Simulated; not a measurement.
# LaPb3: unfolded bands, part 2 of 2

How much of the parent's band structure survives the superstructure in LaPb3?

DFT, LDA+U, plane-wave PAW, default files, scalar-relativistic (the session's first sound run).

So far: Set-up; Unfolding onto the small cell.

The database entry behind the starting cell is an old determination (1935), so it need not match the best structure at ambient conditions.

## Step 2: Unfolding onto the small cell (continued)

Maxima picked by a test of local sharpness, so broad peaks and shoulders can be missing; peaks within 0.45 eV of a curve's cut are left out. Valence peaks, by row:

```
photon energy (eV)  binding energy (eV)  height (% of the maximum within 13 eV)  main shell  its share (%)
              21.2                 8.45                                   26.39       La 5d          37.28
              21.2                  2.3                                     100       Pb 6p          57.09
              21.2                  1.1                                   72.26       Pb 6p          50.25
              21.2                 0.15                                   57.24       Pb 6p           50.5
                60                16.85                                   10378       Pb 5d          99.42
                60                  8.5                                   40.95       Pb 5d          68.02
                60                  2.3                                   66.73       Pb 6p          42.13
                60                  1.1                                   52.38       La 5d          35.74
                60                 0.15                                   45.07       La 5d          32.61
               900                16.85                                    5118       Pb 5d          94.49
               900                 9.75                                   55.84       Pb 6s          54.71
               900                 8.45                                    99.3       Pb 6s          68.59
               900                 2.25                                     100       La 5d          48.33
               900                  1.8                                     100       La 5d          51.27
               900                  1.1                                   82.13       La 5d           47.3
               900                 0.15                                   67.32       La 5d          45.32
              1487                16.85                                    5811       Pb 5d          95.38
              1487                 9.75                                   57.93       Pb 6s          53.92
              1487                 8.45                                     100       Pb 6s          69.63
              1487                  2.3                                   93.24       Pb 6p          49.58
              1487                  1.8                                   90.88       Pb 6p          42.65
              1487                  1.1                                   74.47       Pb 6p          39.48
              1487                 0.15                                   59.88       Pb 6p          39.09
              5415                16.85                                    3357       Pb 5d          94.63
              5415                 9.75                                   53.91       Pb 6s          68.18
              5415                 8.45                                     100       Pb 6s          81.94
              5415                 2.35                                   71.16       Pb 6p          76.18
              5415                  1.1                                   55.19       Pb 6p          61.86
              5415                 0.15                                   43.79       Pb 6p          62.06
```

Sums over each group's atoms; left-over states aren't shared out by site. Site centres, by row:

```
group  element  shell  occupied states  centre of occupied part (eV)  centre up to the window's top (eV)
  Pb1       Pb     6s            5.044                        -7.982                              -6.797
  Pb1       Pb     6p            7.009                        -3.292                              -1.432
  Pb1       Pb     5d            29.94                        -16.83                               -16.8
  La4       La     6s           0.4499                        -6.466                              -3.164
  La4       La     5p            5.761                        -17.23                              -17.23
  La4       La     5d             2.51                        -3.103                              0.2746
  La4       La     4f          0.07418                        -2.745                               2.413
```

Window up to 3.4 eV. Shell moments, by row:

```
element  shell  occupied states an atom  centre of occupied part (eV)  rms width of occupied part (eV)  centre up to the window's top (eV)  rms width up to the window's top (eV)
     Pb     6s                    1.681                        -7.982                            2.517                              -6.797                                  3.967
     Pb     6p                    2.336                        -3.292                            3.508                              -1.432                                  3.732
     Pb     5d                    9.981                        -16.83                           0.6072                               -16.8                                 0.9069
     La     6s                   0.4499                        -6.466                            4.264                              -3.164                                  5.448
     La     5p                    5.761                        -17.23                            0.326                              -17.23                                  0.326
     La    6p*                   0.2972                        -4.513                            3.525                             -0.3808                                   4.04
     La     5d                     2.51                        -3.103                            3.227                              0.2746                                  3.082
     La     4f                  0.07418                        -2.745                            3.652                               2.413                                  1.844
```

Broadened DOS, unweighted empty DOS against E, zero at the Fermi level; read off at these points:

E (eV), broadened DOS, unweighted empty DOS (states/eV/cell) and a bar:
```
    -0.93       0.00 
    -0.72       0.00 
    -0.53       0.02 
    -0.42       0.05 
    -0.23       0.31 ##
    -0.03       0.97 #######
     0.17       1.92 ##############
     0.28       2.38 #################
     0.47       2.89 #####################
     0.68       2.68 ###################
     0.88       2.45 #################
     0.97       2.47 ##################
     1.18       2.63 ###################
     1.38       2.89 #####################
     1.57       3.30 #######################
     1.68       3.50 #########################
     1.88       3.76 ###########################
     2.08       3.94 ############################
     2.27       4.17 ##############################
     2.38       4.22 ##############################
     2.58       4.08 #############################
     2.77       4.06 #############################
```

Recipe: projected DOS times atomic cross section and asymmetry factor (linear light, 10° from the polarisation), occupied states only, Fermi edge at 20 K, a Lorentzian width of 0.2 eV growing by 0.03 eV per eV of binding energy, and a resolution of 0.15 eV. Curves are cut 10 eV under the photon energy, above any shell that the free atom's threshold puts out of reach, or at the lower edge of the window: 11.2 eV at 21.2 eV, 19.1 eV at 60 eV, 19.1 eV at 900 eV, 19.1 eV at 1486.7 eV and 19.1 eV at 5414.7 eV. A star in tables and legends marks shells that hold the states left over by the projection (0.2 % of the filled ones), a stand-in for orbitals that the files don't project on. Matrix elements of the solid and inelastic losses aren't modelled, nor non-dipole terms, which matter above 3 keV.

Share of each shell in the spectrum's area (%), by photon energy:

```
shell  21.2 eV  60 eV  900 eV  1486.7 eV  5414.7 eV
Pb 6s      8.1    0.1     2.6        2.4        4.7
Pb 6p     51.4    0.6     1.6        1.7        3.3
Pb 5d      0.0   97.5    83.7       86.1       82.1
La 5p      0.0    1.1     9.8        8.3        9.3
La 5d     40.1    0.5     2.0        1.3        0.5
```

Cross sections used, in Mb an electron:

```
shell  21.2 eV  60 eV  900 eV  1486.7 eV  5414.7 eV
Pb 6s     0.31  0.020  0.0010     4.9e-4     5.5e-5
Pb 6p     0.99  0.053  5.7e-4     2.8e-4     3.0e-5
Pb 5d        -    2.6  0.0078     0.0037     2.0e-4
La 5p        -   0.15  0.0036     0.0016     1.1e-4
La 5d      3.4   0.10  0.0020     6.5e-4     1.6e-5
```

States with weight above 0.08 nearest the zero at Γ of the zone, within the window kept, -9.0 to 3.7 eV (levels that the program groups as degenerate share a row):

```
E (eV)  weight, total
 -2.48           0.12
  1.30           0.21
  1.44           0.60
  2.54           0.14
```

States with weight above 0.08 nearest the zero at X of the zone, within the window kept, -9.0 to 3.7 eV (levels that the program groups as degenerate share a row):

```
E (eV)  weight, total
 -7.07           0.66
 -2.48           0.96
  1.30           0.59
  1.42           0.98
  1.44           0.80
  2.54           0.28
```

States with weight above 0.08 nearest the zero at U of the zone, within the window kept, -9.0 to 3.7 eV (levels that the program groups as degenerate share a row):

```
E (eV)  weight, total
 -2.73           0.16
 -2.29           0.72
 -2.01           0.64
 -0.16           0.17
  0.36           0.20
  1.29           0.12
  1.89           0.57
  2.13           0.11
  3.18           0.13
  3.51           0.21
```

States with weight above 0.08 nearest the zero at K of the zone, within the window kept, -9.0 to 3.7 eV (levels that the program groups as degenerate share a row):

```
E (eV)  weight, total
 -2.73           0.16
 -2.29           0.72
 -2.01           0.64
 -0.16           0.17
  0.36           0.20
  1.29           0.12
  1.89           0.57
  2.13           0.11
  3.18           0.13
  3.51           0.21
```

At the Fermi level the DOS is 2.62 states/eV a cell, and on the broadened curves Pb 6p holds 58 % of the total there.

## Step 3: With spin–orbit coupling

This step: DFT, LDA+U, plane-wave PAW, default files, with spin-orbit coupling.

Spin–orbit coupling splits and shifts levels of heavy atoms, so the bands are solved again with spinors.

File input.yaml:

```yaml
crystal:
  lattice:
    - [4.893, 0.0, 0.0]
    - [0.0, 4.893, 0.0]
    - [0.0, 0.0, 4.893]
  atoms:
    - { symbol: Pb, position: [0.5, 0.5, 0.0] }
    - { symbol: Pb, position: [0.5, 0.0, 0.5] }
    - { symbol: Pb, position: [0.0, 0.5, 0.5] }
    - { symbol: La, position: [0.0, 0.0, 0.0] }
kpoints:
  mp_grid: { grid: [8, 8, 8] }
scf:
  occupations: { method: fermi_dirac, width: 0.05 }
  n_extra_bands: 20
hamiltonian:
  xc: lda
  pseudopotentials: { kind: paw_fr }
  hubbard: [{ species: La, l: f, u_eff: 6 }]
output:
  forces: true
  stress: true
  eigenstates:
    kpoints:
      - [0.0, 0.0, 0.0]
      - [0.0, 0.08333333, 0.0]
      - [0.0, 0.16666667, 0.0]
      - [0.0, 0.25, 0.0]
      - [0.0, 0.33333333, 0.0]
      - [0.0, 0.41666667, 0.0]
      # [... 44 more points ...]
      - [0.16666667, 0.0, 0.0]
      - [0.08333333, 0.0, 0.0]
    e_range: [-9.0, 4.0]
    unfold: { supercell_matrix: [[-1, 1, 1], [1, -1, 1], [1, 1, -1]] }
magnetization:
  noncollinear: true
  spin_orbit: true
```

The run is started by

```console
> dft run input.yaml --threads 4 --pin off --max-ram 10240MiB --backend cpu --events-out ev --progress --plain --runs-dir out
```

Numbers of over 12 decimals in the logs are rounded to 6 here.

The program printed:

```text
[...]
non-collinear run that drives no moment, with spin-orbit: no starting moment large enough to seed its density (crystal.atoms[].spin), no starting occupations that ask for one, no magnetisation constraint and no magnetic field, so the semilocal B_xc is pinned to zero
Crystal: 4 atoms, lattice volume = 117.146 Å³
Basis set: ecut = 420 eV, 2301 PW (Γ)
Bands: 73, of which v1, the nominal top of the filled ones, is band 53 counted from 1 (52 counted from 0)
Symmetry: 48 space group operations + 48 with time reversal
[...]
k-points: 35 of 512
Projection manifold: j_resolved (fully-relativistic pseudo-atomic orbitals)
[...]
SCF iter   1: F=—  HF=-41003.149857 eV  |F-HF|=—  |Δ(HF+E_count)|=         —  Δρ=4.64e-2  dr2=9.28e0  dr2_m=0.00e0 (ungated)  ethr=3.10e-3  |M|=0.00e0 ∫|m|=0.00e0 μB  |m|>n=0.0e0 m-floor=0.0e0 τ_xc=0.0e0  β_m=0.30  ⟨swp⟩=6.3  Hψ=13699  notcnv=0  defer=3
[...]
spin=Noncollinear: Kerker preconditioning applied to the charge; magnetization (m_x, m_y, m_z) channels mix plain (no charge-response kernel on spin).
SCF iter   2: F=—  HF=-41001.929235 eV  |F-HF|=—  |Δ(HF+E_count)|=    1.22e0  Δρ=3.11e-2  dr2=4.32e0  dr2_m=0.00e0 (ungated)  ethr=3.10e-3  |M|=0.00e0 ∫|m|=0.00e0 μB  |m|>n=0.0e0 m-floor=0.0e0 τ_xc=0.0e0  β_m=0.59  ⟨swp⟩=3.7  Hψ=4797  notcnv=0  defer=244
[...]
SCF iter   9: F=-41000.792166 eV  HF=-41000.792166 eV  |F-HF|=9.10e-9  |Δ(HF+E_count)|=   1.12e-8  Δρ=2.06e-6  dr2=1.19e-8  dr2_m=0.00e0 (ungated)  ethr=1.89e-10  |M|=0.00e0 ∫|m|=0.00e0 μB  |m|>n=0.0e0 m-floor=0.0e0 τ_xc=0.0e0  ⟨swp⟩=17.4  Hψ=15718  notcnv=0
SCF 1 converged in 9 iterations: F = -41000.792166 eV  dr2 = 1.19e-8
[...]
NSCF: frozen V_eff on 52 k-points
SCF converged after 9 iterations
Magnetization: |M| = 0.0000 μB,  M = (+0.0000, +0.0000, +0.0000) μB
Absolute magnetization: 0.0000 μB (∫|m|)
  site 0: m = (+0.0000, +0.0000, +0.0000) μB, |m| = 0.0000 μB  (R = 1.43 Å)
  site 1: m = (+0.0000, +0.0000, +0.0000) μB, |m| = 0.0000 μB  (R = 1.43 Å)
  site 2: m = (+0.0000, +0.0000, +0.0000) μB, |m| = 0.0000 μB  (R = 1.43 Å)
  site 3: m = (+0.0000, +0.0000, +0.0000) μB, |m| = 0.0000 μB  (R = 1.43 Å)
Free energy (F): -41000.792166 eV
[...]
Internal energy: -41000.770494 eV  (E = F + TS)
E sigma→0 (E₀):  -41000.781330 eV
Entropy (-TS):   -0.021672 eV (-5.418 meV/atom)
Fermi energy:    11.809588 eV
[...]
--- Hubbard shell moments (per corrected site; Tr N, ν in electrons; μ in μ_B) ---
  shell 0: Tr N=0.0621  μ_S=(-0.0000, -0.0000, +0.0000)  μ_L=(-0.0000, -0.0000, +0.0000)  μ=(-0.0000, -0.0000, +0.0000)  ν=0.0026 (axis n/a)
[...]
--- Stress (GPa, compression-positive) ---
       -1.363263      -0.000000       0.000000
       -0.000000      -1.363263       0.000000
        0.000000      -0.000000      -1.363263
  P = ⅓ Tr σ = -1.3633 GPa (-13.633 kbar)
--- Band table (eV; the first three rows and the last of 35) ---
  k-point 0: bands = [... 49 lower, 9.8411, 13.2588, 13.2588, 13.2588, 13.2588, 13.3335, 13.3335, 13.3335, ... 16 higher]
  k-point 1: bands = [... 49 lower, 9.9181, 12.1362, 12.1362, 12.4991, 12.4991, 12.9639, 12.9639, 13.4374, ... 16 higher]
  k-point 2: bands = [... 49 lower, 10.2157, 11.1315, 11.1315, 11.9583, 11.9583, 12.6749, 12.6749, 13.4891, ... 16 higher]
  k-point 34: bands = [... 49 lower, 9.0733, 9.5354, 9.5354, 14.4030, 14.4030, 14.4030, 14.4030, 14.5482, ... 16 higher]
Occupation matrices written to <dir>
```

Wall time 60 s (4 threads of Intel Xeon Platinum 8259CL at 2.50GHz (Skylake/Cascade Lake), shared host); peak memory 1.7 GiB.

This step gave:

```yaml
free_energy: -41000.7922 eV
energy_at_zero_smearing: -41000.7813 eV
smearing_term_ts: 0.02167 eV
fermi_energy: 11.81 eV
pressure: -1.363 GPa
```

A(k,E), total over k along the path and E. Zero: Fermi level.

Ten even steps from '_' (0.00 eV⁻¹) to '@' (4.58 eV⁻¹), each cell a mean:
```
--====..::--..::--::........==------..__..--**==--..__::==..
..--::--..::::==______....____::..::....==****::..::....----
..__::--::..--::====::::::::----....::--::::..--........__--
==::----==**@@==..__......::::..------__..____....__::::::##
______..::::--::______::::....__..______________..::::....--
________..::__::......__....__________..________..______....
____....::..__......____..::______________________......::__
______::..______..____::..____________::________..__......__
________::______..__::::..________________________::..::____
________..::....::==--::..______________..________--==::....
__________::::--====::__________________::..::::::::..::::::
____________::::::..______________________----::--------::::
____________________..________________________....__________
______________________....__________________..______________
____________________________________________________________
____________________________________________________________
____________________________________________________________
____________________________________________________::::..__
__________..====::________________________________::____::==
__________::____..--..__________________________::__________
________::__________----..__________________----____________
______....________________________________==::....__________
```
Columns: k along the path (Å⁻¹) from 0 to 5.76 (not evenly spaced); rows upwards: E (eV) from -8.7 to 3.59.

Peaks of A(k,E) at the labelled points: for each region the eleven nearest the zero at most, each over 6 % of that point's highest, and the highest may be left out; weight and spread sum the levels within three half widths or 0.3 eV, so near peaks share levels. Peaks of the spectral function, the first 40 of 55 rows:

```
point  weight on  E (eV)  A (1/eV)  weight near the peak  rms spread of levels (eV)
    Γ      total    -2.6     0.469                 0.115                          0
    Γ      total   -1.96     0.546                 0.136                          0
    Γ      total    1.66     4.787                 1.743                      0.079
    Γ      total    2.16     0.473                 0.072                          0
    Γ      total    2.84     1.253                  0.29                          0
    Γ      total    3.52     4.207                 1.038                          0
    X      total   -6.66     5.228                 1.324                          0
    X      total    -2.6     5.202                 1.295                          0
    X      total   -1.96     2.537                 0.621                          0
    X      total     1.5     9.204                 4.086                      0.097
    X      total    1.66     7.794                 4.086                      0.097
    X      total    2.16     2.861                 0.643                          0
    X      total    2.84     2.394                  0.57                          0
    X      total    3.52     1.401                 0.321                          0
    U      total    -7.2     4.669                 1.174                          0
    U      total   -2.64     2.528                 1.695                      0.102
    U      total   -2.42     5.034                 1.695                      0.102
    U      total   -1.56     5.187                 1.303                          0
    U      total   -0.62     0.596                  0.13                          0
    U      total    0.08     1.357                 0.322                          0
    U      total    0.62     1.646                 0.396                          0
    U      total     1.4     1.121                 0.259                          0
    U      total    2.12     4.552                 1.361                      0.107
    U      total    2.38     1.372                 1.361                      0.107
    U      total    3.32     1.485                 0.683                      0.135
    K      total    -7.2     4.669                 1.174                          0
    K      total   -2.64     2.528                 1.695                      0.102
    K      total   -2.42     5.034                 1.695                      0.102
    K      total   -1.56     5.187                 1.303                          0
    K      total   -0.62     0.596                  0.13                          0
    K      total    0.08     1.357                 0.322                          0
    K      total    0.62     1.646                 0.396                          0
    K      total     1.4     1.121                 0.259                          0
    K      total    2.12     4.552                 1.361                      0.107
    K      total    2.38     1.372                 1.361                      0.107
    K      total    3.32     1.485                 0.683                      0.135
    L      total   -8.18     5.803                   1.5                      0.014
    L      total   -4.28     2.006                   0.5                          0
    L      total   -2.74     4.038                     1                          0
    L      total   -2.28     2.106                   0.5                          0
```

## Step 4: Outcome

| Property | Result |
| --- | --- |
| least gap of the main run, on its meshes and path | under 0.05 eV or none |
| weight of the stored levels near the edges (6 eV each way at most) held by levels of under half a state | 61 %, in 7.9 levels a point |
| strongest listed peak within 13 eV of the zero, at 1486.7 eV | 8.4 eV binding, mostly Pb 6s |
| strongest listed peak within 13 eV of the zero, at 21.2 eV | 2.3 eV binding, mostly Pb 6p |

In LaPb3, 9 % of the unfolded weight of the stored levels near the edges (6 eV each way at most) lies in levels of weight 0.8 or more, which follow one band of the small cell, and 61 % in levels under 0.5; close or degenerate levels can share a band's weight without a visible splitting, and the cell has no clear gap on its mesh. At 21.2 eV the valence spectrum has its highest listed peaks within 10.8 eV at 0.1 eV (Pb 6p), 1.1 eV (Pb 6p), 2.3 eV (Pb 6p) and 8.4 eV (mixed, La 5d leading). At 1486.7 eV the valence spectrum has its highest listed peaks within 13 eV at 0.1 eV (mixed, Pb 6p leading), 1.1 eV (mixed, Pb 6p leading), 1.8 eV (mixed, Pb 6p leading), 2.3 eV (mixed, Pb 6p leading) and 8.4 eV (Pb 6s), and the deeper Pb 5d line at 16.9 eV is higher still (without the spin–orbit splitting that a measurement shows). The shell named is the one with most of the intensity, cross sections included, not always the one with most states there. The small cell is a construct: the lattice that results if the sites told apart by the superstructure are taken as alike. No such crystal need exist. Point labels of the unfolded spectra are those of the small cell's ideal zone; band tables of other cells use their own zones, and a strained cell shifts the points a little. In an ordered cell, fractional weights come from the new period, which folds the small cell's bands onto each other and mixes them.

[Logs are printed without paths, hosts, clocks, repeated set-up lines and the standing remarks that a program may print on its own settings, such as how far it seeks lower states.]

[Hosts, paths, dates, database ids (printed as entryN), source tags and the programs' standing remarks are cut or masked in the printed files.]

[Maps of the electrostatic potential energy from the program leave out the sawtooth potential of an applied field or a dipole correction, so their vacuum need not be flat; work functions include it.]
